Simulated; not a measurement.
**Gd (Gadolinium): parallel and opposed starts**

Does Gd (Gadolinium) prefer parallel or opposed moments?

Method: PBEsol with U = 6 eV on Gd f; plane-wave spin-polarised DFT, collinear, default PAW files, self-consistent single point.

## (1) Set-up

The structure is hexagonal, space group P6_3/mmc (No. 194). The conventional cell has a = 3.636 Å, b = 3.636 Å, c = 5.783 Å, α = 90.00°, β = 90.00°, γ = 120.00°. Gd has 12 Gd at 3.57 to 3.64 Å nearest.

## (2) Start 1: ferro ++

The density is converged from the given moments; the state reached depends on that start.

All moments start parallel, the simplest order.

input.yaml reads:

```yaml
crystal:
  lattice:
    - [3.636, 0.0, 0.0]
    - [-1.818, 3.1488683682, 0.0]
    - [0.0, 0.0, 5.7826]
  atoms:
    - { symbol: Gd, position: [0.3333333333, 0.6666666667, 0.25], spin: 7.0 }
    - { symbol: Gd, position: [0.6666666667, 0.3333333333, 0.75], spin: 7.0 }
magnetization:
  spin_polarized: true
kpoints:
  mp_grid: { grid: [12, 12, 8] }
hamiltonian:
  xc: pbesol
  hubbard: { sites: [{ species: Gd, l: f, u_eff: 6.0 }] }
scf:
  occupations: { method: fermi_dirac, width: 0.15 }
  lower_state_search: "off"
checkpoint:
  write: ground.run
  compress: false
  write_wavefunctions: false
  write_every: 100000
```

Run with:

```
$ dft run input.yaml --threads 4 --pin off --max-ram 8192MiB --backend cpu --events-out ev --progress --plain --runs-dir out
```

Numbers of over 12 decimals in the logs are rounded to 6 here.

The log of the run:

```text
Gd: projections on atomic orbitals take those of the free atom [Kr 4d10] 4f7 5s2 5p6 5d1 6s2, of charge +0.00 (hamiltonian.pseudopotentials.projection_atoms); the dataset's partial waves leave at most 2.5e-4 of an orbital's norm unspanned inside its sphere
band count auto-derived: 31, from the close of a first SCF at 30 (N_el = 36.0; filled up to band 18; 30 by the electrons, moments and atoms)
Engine: dft, aarch64-unknown-linux-gnu
Pseudopotentials: kind: paw
Pseudopotential: Gd, paw, valence charge 18, recommended cutoff 420 eV (normal), Gd.paw
Functional definition: PBEsol
  exchange = pbesol_x
  correlation = pbesol_c
Crystal: 2 atoms, lattice volume = 66.207 Å³
Basis set: ecut = 420 eV, 1291 PW (Γ)
Bands: 30, of which v1, the nominal top of the filled ones, is band 18 counted from 1 (17 counted from 0)
Symmetry: 24 space group operations
Space group: P63/mmc (ITA 194), of the structure as read, at distance tolerance 4.0e-5 Å
Magnetic group: BNS 194.263 (UNI 1493), of the structure as read, at distance tolerance 4.0e-5 Å
k-points: 95 of 1152
Non-local potential: Gd, projectors of the file, l = 0: 3, l = 1: 2, l = 2: 2, l = 3: 3
PAW form: soft (Blöchl's): semilocal exchange-correlation on the pseudo side does not see the compensation charge
PAW frozen core: Gd, regenerated for the run's functional, and the local potential with it (the file was generated under x = pbe(κ = 0.804, μ = 0.219515), c = pbe(β = 0.066725))
PAW one-centre angular grid: Gd, 590 points (default); XC on 64 Gauss nodes
Initial density: superposition of atomic densities (chi_scale 0.1, normalization cell)
Starting moments: Σ|m| = 14 μB on 2 of 2 sites
Initial wavefunctions: pseudopotential atomic-orbital guess
Functional: x = pbesol(κ = 0.804, μ = 0.123457), c = pbesol(β = 0.046)
SCF iter   1: F=—  HF=-18450.913835 eV  |F-HF|=—  |Δ(HF+E_count)|=         —  Δρ=3.00e-1 (↑2.38e-1 ↓3.00e-1)  dr2=2.44e0  dr2_m=4.39e1  M=16.282 μB ∫|m|=16.282 μB  β_m=1.00  ethr=3.10e-3  ⟨swp⟩=4.9  Hψ=19326  notcnv=0
preconditioner: auto → Kerker (q_TF=auto, 2.465 Å⁻¹)  [metal: Δε(μ)=0.016 eV  Ē_g=13.389 eV  σ=0.150 eV  W_gap=0.03  n_scr=22 (ndim 8)  ℏωp=25.8 eV  f_vac=0.000  D(μ)=2.40/eV (n_scr^D=22)]
spin=Collinear: Kerker preconditioning applied to the charge; magnetization (m = ρ↑ − ρ↓) channel mixes plain (no charge-response kernel on spin).
SCF iter   2: F=—  HF=-18442.079114 eV  |F-HF|=—  |Δ(HF+E_count)|=    8.83e0  Δρ=4.10e-2 (↑9.71e-3 ↓4.10e-2)  dr2=1.04e0  dr2_m=2.79e-1  M=15.874 μB ∫|m|=15.874 μB  β_m=0.30  ethr=3.10e-3  ⟨swp⟩=2.5  Hψ=14623  notcnv=0
SCF iter   3: F=—  HF=-18450.083861 eV  |F-HF|=—  |Δ(HF+E_count)|=    8.00e0  Δρ=2.01e-2 (↑2.01e-2 ↓1.99e-2)  dr2=5.37e-2  dr2_m=2.32e-1  M=15.805 μB ∫|m|=15.805 μB  β_m=0.30  ethr=2.89e-3  ⟨swp⟩=2.8  Hψ=13072  notcnv=0
SCF iter   4: F=—  HF=-18453.056488 eV  |F-HF|=—  |Δ(HF+E_count)|=    2.97e0  Δρ=1.28e-2 (↑1.28e-2 ↓1.23e-2)  dr2=2.07e-2  dr2_m=9.26e-2  M=15.731 μB ∫|m|=15.731 μB  β_m=0.30  ethr=1.49e-4  ⟨swp⟩=2.6  Hψ=13710  notcnv=0
SCF iter   5: F=—  HF=-18454.530710 eV  |F-HF|=—  |Δ(HF+E_count)|=    1.47e0  Δρ=1.16e-2 (↑1.16e-2 ↓7.07e-3)  dr2=6.02e-3  dr2_m=5.26e-2  M=15.675 μB ∫|m|=15.675 μB  β_m=0.30  ethr=5.75e-5  ⟨swp⟩=2.5  Hψ=12423  notcnv=0
SCF iter   6: F=—  HF=-18455.169178 eV  |F-HF|=—  |Δ(HF+E_count)|=   6.38e-1  Δρ=9.00e-3 (↑9.00e-3 ↓5.09e-3)  dr2=7.61e-3  dr2_m=2.98e-2  M=15.635 μB ∫|m|=15.635 μB  β_m=0.30  ethr=1.67e-5  ⟨swp⟩=2.5  Hψ=13089  notcnv=0
SCF iter   7: F=—  HF=-18455.495336 eV  |F-HF|=—  |Δ(HF+E_count)|=   3.26e-1  Δρ=4.94e-3 (↑4.94e-3 ↓4.12e-3)  dr2=4.56e-4  dr2_m=1.24e-2  M=15.599 μB ∫|m|=15.599 μB  β_m=0.30  ethr=1.67e-5  ⟨swp⟩=2.0  Hψ=11026  notcnv=0
SCF iter   8: F=—  HF=-18455.659719 eV  |F-HF|=—  |Δ(HF+E_count)|=   1.64e-1  Δρ=3.16e-3 (↑3.16e-3 ↓2.89e-3)  dr2=1.25e-4  dr2_m=5.51e-3  M=15.572 μB ∫|m|=15.572 μB  β_m=0.30  ethr=1.27e-6  ⟨swp⟩=2.0  Hψ=10970  notcnv=0
SCF iter   9: F=—  HF=-18455.743904 eV  |F-HF|=—  |Δ(HF+E_count)|=   8.42e-2  Δρ=2.30e-3 (↑1.58e-3 ↓2.30e-3)  dr2=4.85e-4  dr2_m=2.20e-3  M=15.550 μB ∫|m|=15.550 μB  β_m=0.30  ethr=3.48e-7  ⟨swp⟩=2.9  Hψ=13605  notcnv=0
SCF iter  10: F=—  HF=-18455.785041 eV  |F-HF|=—  |Δ(HF+E_count)|=   4.11e-2  Δρ=1.71e-3 (↑1.71e-3 ↓1.49e-3)  dr2=7.10e-5  dr2_m=1.53e-3  M=15.534 μB ∫|m|=15.534 μB  β_m=0.30  ethr=3.48e-7  ⟨swp⟩=2.7  Hψ=11137  notcnv=0
[...]
SCF iter  12: F=—  HF=-18455.816756 eV  |F-HF|=—  |Δ(HF+E_count)|=   1.06e-2  Δρ=1.33e-3 (↑1.33e-3 ↓7.88e-4)  dr2=4.15e-4  dr2_m=5.82e-4  M=15.510 μB ∫|m|=15.510 μB  β_m=0.30  ethr=1.97e-7  ⟨swp⟩=2.0  Hψ=9138  notcnv=0
Mixer restart at iter 12: flushing history
spin-set hold released at iteration 12 (site moments contracting): the magnetisation degrees of freedom join the quasi-Newton model from the next iteration; the mixer history was flushed
SCF iter  13: F=—  HF=-18455.821260 eV  |F-HF|=—  |Δ(HF+E_count)|=   4.50e-3  Δρ=8.07e-4 (↑8.07e-4 ↓5.87e-4)  dr2=1.02e-4  dr2_m=2.67e-4  M=15.500 μB ∫|m|=15.500 μB  β_m=0.58  ethr=1.97e-7  ⟨swp⟩=2.5  Hψ=11000  notcnv=0
SCF iter  14: F=—  HF=-18455.826185 eV  |F-HF|=—  |Δ(HF+E_count)|=   4.92e-3  Δρ=2.10e-4 (↑2.07e-4 ↓2.10e-4)  dr2=1.81e-5  dr2_m=2.09e-5  M=15.476 μB ∫|m|=15.476 μB  β_m=0.57  ethr=1.97e-7  ⟨swp⟩=2.1  Hψ=10971  notcnv=0
SCF iter  15: F=—  HF=-18455.826270 eV  |F-HF|=—  |Δ(HF+E_count)|=   8.49e-5  Δρ=1.18e-4 (↑1.18e-4 ↓1.17e-4)  dr2=3.21e-6  dr2_m=7.85e-6  M=15.470 μB ∫|m|=15.470 μB  β_m=0.78  ethr=5.02e-8  ⟨swp⟩=2.5  Hψ=9349  notcnv=0
SCF iter  16: F=—  HF=-18455.826296 eV  |F-HF|=—  |Δ(HF+E_count)|=   2.60e-5  Δρ=3.16e-5 (↑3.16e-5 ↓2.91e-5)  dr2=3.47e-7  dr2_m=5.10e-7  M=15.464 μB ∫|m|=15.464 μB  β_m=0.89  ethr=8.92e-9  ⟨swp⟩=2.4  Hψ=9220  notcnv=0
SCF iter  17: F=-18455.826298 eV  HF=-18455.826298 eV  |F-HF|=6.63e-8  |Δ(HF+E_count)|=   2.32e-6  Δρ=7.68e-6 (↑7.10e-6 ↓7.68e-6)  dr2=2.80e-8  dr2_m=2.93e-8  M=15.461 μB ∫|m|=15.461 μB  ethr=2.78e-10  ⟨swp⟩=3.1  Hψ=23153  notcnv=0
SCF 1, on 30 bands, converged in 17 iterations: F = -18455.826298 eV; the run's SCF on all bands comes behind
  greatest PAW one-centre occupation: 0.999 electrons in one spin orbital (limit 2), on the Gd atom at site 1 (counted from 0), in its partial waves of l = 0
The result of the SCF on 30 bands, without forces or a stress, told ahead of the SCF on all bands, whose result is the run's:
SCF converged after 17 iterations
Magnetization: 15.4614 μB (25.7307 up, 10.2693 down)
Absolute magnetization: 15.4614 μB (∫|ρ↑−ρ↓|, with the PAW one-centre terms)
Spin contamination: 0.0141 ħ² per cell (⟨S²⟩ above its minimum at these occupations)
Per-site moments (μB) at R_I (Å): [(7.447934, 1.473869), (7.447934, 1.473869)]
Free energy (F): -18455.826298 eV
Harris-Foulkes:  -18455.826298 eV  (|F-HF|=6.63e-8)
Internal energy: -18455.650292 eV  (E = F + TS)
E sigma→0 (E₀):  -18455.738295 eV
Entropy (-TS):   -0.176006 eV (-88.003 meV/atom)
Fermi energy:    12.175511 eV
--- Per-component energies (eV) ---
  E_band       = -119.972450
  E_kinetic    = 808.587226
  E_local      = -4234.192566  (includes V_loc(G=0)·N_el)
  E_nonlocal   = 577.401473
  E_hartree    = 1741.268643
  E_xc         = -463.499532
  E_vxc        = -505.023705  (∫ρ·V_xc dr)
  E_hubbard    = 0.053032  (on-site DFT+U / exact-exchange correction)
  E_vhub       = -41.905739  (the Hubbard potential's part of the band-sum identity)
  E_paw        = -12690.461620  (= ΣΔE_a)
  E_vpaw       = -207.384829  (= ΣTr[D̂ρ^β])
  E_aug_tail   = 0.000000  (compensation charges beyond the density's cutoff)
  E_ewald      = -4196.129290
  E_core_change = 1.322342  (= ΣΔE_core)
  E_smearing   = -0.176006  (= −TS)
  E_closure    = -0.000000  (closes the sum)
  Σ components = -18455.826298   (vs F -18455.826298, Δ=0.00e0)
--- Band table (eV; the first three rows and the last of 190) ---
  k-point 0 ↑: bands = [... 14 lower, 3.9465, 3.9599, 3.9599, 3.9659, 4.0041, 4.0041, 4.0272, 4.0323, ... 8 higher]
  k-point 1 ↑: bands = [... 14 lower, 3.9529, 3.9612, 3.9612, 3.9648, 4.0083, 4.0083, 4.0274, 4.0322, ... 8 higher]
  k-point 2 ↑: bands = [... 14 lower, 3.9389, 3.9606, 3.9800, 3.9800, 4.0142, 4.0142, 4.0280, 4.0316, ... 8 higher]
  k-point 94 ↓: bands = [... 14 lower, 14.7971, 14.7971, 15.0779, 15.0779, 15.2263, 15.2263, 15.3130, 15.3130, ... 8 higher]
Of that result alone: the search or the solves at the SCF's close seem to have found levels that the self-consistency loop had missed (the run counts 1). By its estimate they hold under 1e-12 electrons; where the run keeps them, the occupations were computed again with them
Bands: 31, of which v1, the nominal top of the filled ones, is band 18 counted from 1 (17 counted from 0)
Initial density: handed on by an earlier stage of this run
Starting moments: Σ|m| = 14 μB on 2 of 2 sites; this step starts from the density that it was given
iter 1 solved again at ethr=1.86e-8 eV; its pass at ethr=3.10e-3 eV (dr2=6.68e-6 eV) is discarded
SCF iter   1: F=—  HF=-18455.826298 eV  |F-HF|=—  |Δ(HF+E_count)|=         —  Δρ=7.69e-6 (↑7.12e-6 ↓7.69e-6)  dr2=2.89e-8  dr2_m=2.93e-8  M=15.461 μB ∫|m|=15.461 μB  β_m=0.30  ethr=1.86e-8  ⟨swp⟩=4.0  Hψ=42918  notcnv=0
preconditioner: auto → Kerker (q_TF=auto, 2.465 Å⁻¹)  [metal: Δε(μ)=0.019 eV  Ē_g=14.670 eV  σ=0.150 eV  W_gap=0.03  n_scr=22 (ndim 8)  ℏωp=25.8 eV  f_vac=0.000  D(μ)=2.27/eV (n_scr^D=22)]
spin=Collinear: Kerker preconditioning applied to the charge; magnetization (m = ρ↑ − ρ↓) channel mixes plain (no charge-response kernel on spin).
SCF iter   2: F=-18455.826298 eV  HF=-18455.826298 eV  |F-HF|=5.50e-8  |Δ(HF+E_count)|=   3.86e-8  Δρ=6.25e-6 (↑6.11e-6 ↓6.25e-6)  dr2=1.60e-8  dr2_m=2.10e-8  M=15.461 μB ∫|m|=15.461 μB  ethr=8.04e-11  ⟨swp⟩=6.0  Hψ=17958  notcnv=0
SCF 2 converged in 2 iterations: F = -18455.826298 eV  dr2 = 1.60e-8
SCF converged after 19 iterations (17 of them on 30 bands)
Magnetization: 15.4613 μB (25.7307 up, 10.2693 down)
Absolute magnetization: 15.4613 μB (∫|ρ↑−ρ↓|, with the PAW one-centre terms)
Spin contamination: 0.0141 ħ² per cell (⟨S²⟩ above its minimum at these occupations)
Per-site moments (μB) at R_I (Å): [(7.447908, 1.473869), (7.447908, 1.473869)]
Free energy (F): -18455.826298 eV
Harris-Foulkes:  -18455.826298 eV  (|F-HF|=5.50e-8)
Internal energy: -18455.650285 eV  (E = F + TS)
E sigma→0 (E₀):  -18455.738291 eV
Entropy (-TS):   -0.176013 eV (-88.007 meV/atom)
Fermi energy:    12.175494 eV
--- Per-component energies (eV) ---
  E_band       = -119.974797
  E_kinetic    = 808.587491
  E_local      = -4234.195709  (includes V_loc(G=0)·N_el)
  E_nonlocal   = 577.401556
  E_hartree    = 1741.271138
  E_xc         = -463.499575
  E_vxc        = -505.023738  (∫ρ·V_xc dr)
  E_hubbard    = 0.053035  (on-site DFT+U / exact-exchange correction)
  E_vhub       = -41.905737  (the Hubbard potential's part of the band-sum identity)
  E_paw        = -12690.461271  (= ΣΔE_a)
  E_vpaw       = -207.385664  (= ΣTr[D̂ρ^β])
  E_aug_tail   = 0.000000  (compensation charges beyond the density's cutoff)
  E_ewald      = -4196.129290
  E_core_change = 1.322342  (= ΣΔE_core)
  E_smearing   = -0.176013  (= −TS)
  E_closure    = -0.000000  (closes the sum)
  Σ components = -18455.826298   (vs F -18455.826298, Δ=0.00e0)
--- Band table (eV; the first three rows and the last of 190) ---
  k-point 0 ↑: bands = [... 14 lower, 3.9464, 3.9598, 3.9598, 3.9658, 4.0040, 4.0040, 4.0271, 4.0322, ... 9 higher]
  k-point 1 ↑: bands = [... 14 lower, 3.9528, 3.9611, 3.9611, 3.9646, 4.0082, 4.0082, 4.0273, 4.0320, ... 9 higher]
  k-point 2 ↑: bands = [... 14 lower, 3.9387, 3.9605, 3.9799, 3.9799, 4.0141, 4.0141, 4.0279, 4.0315, ... 9 higher]
  k-point 94 ↓: bands = [... 14 lower, 14.7970, 14.7970, 15.0778, 15.0778, 15.2262, 15.2262, 15.3128, 15.3128, ... 9 higher]
Occupation matrices written to <dir>
```

It took 15 s on 4 threads of Arm Neoverse V1, shared host; peak memory 0.61 GiB; 53 s of CPU time.

Site moment by atom:

```
atom  site moment (μB)
 Gd1              7.45
 Gd2              7.45
```

The run ends ferromagnetic, with moments up to 7.45 μB.

(Part 1 of 2 ends here.)

[Logs and program files are shortened in this print: banners, set-up blocks, solver, clock and traceback lines can be left out without a mark of their own.]

[Logs are printed without paths, hosts, clocks, repeated set-up lines and the standing remarks that a program may print on its own settings, such as how far it seeks lower states.]

[Hosts, paths, dates, database ids (printed as entryN), source tags and the programs' standing remarks are cut or masked in the printed files.]

[Where a cell is said to come from a database of computed structures, the database is the Materials Project.]
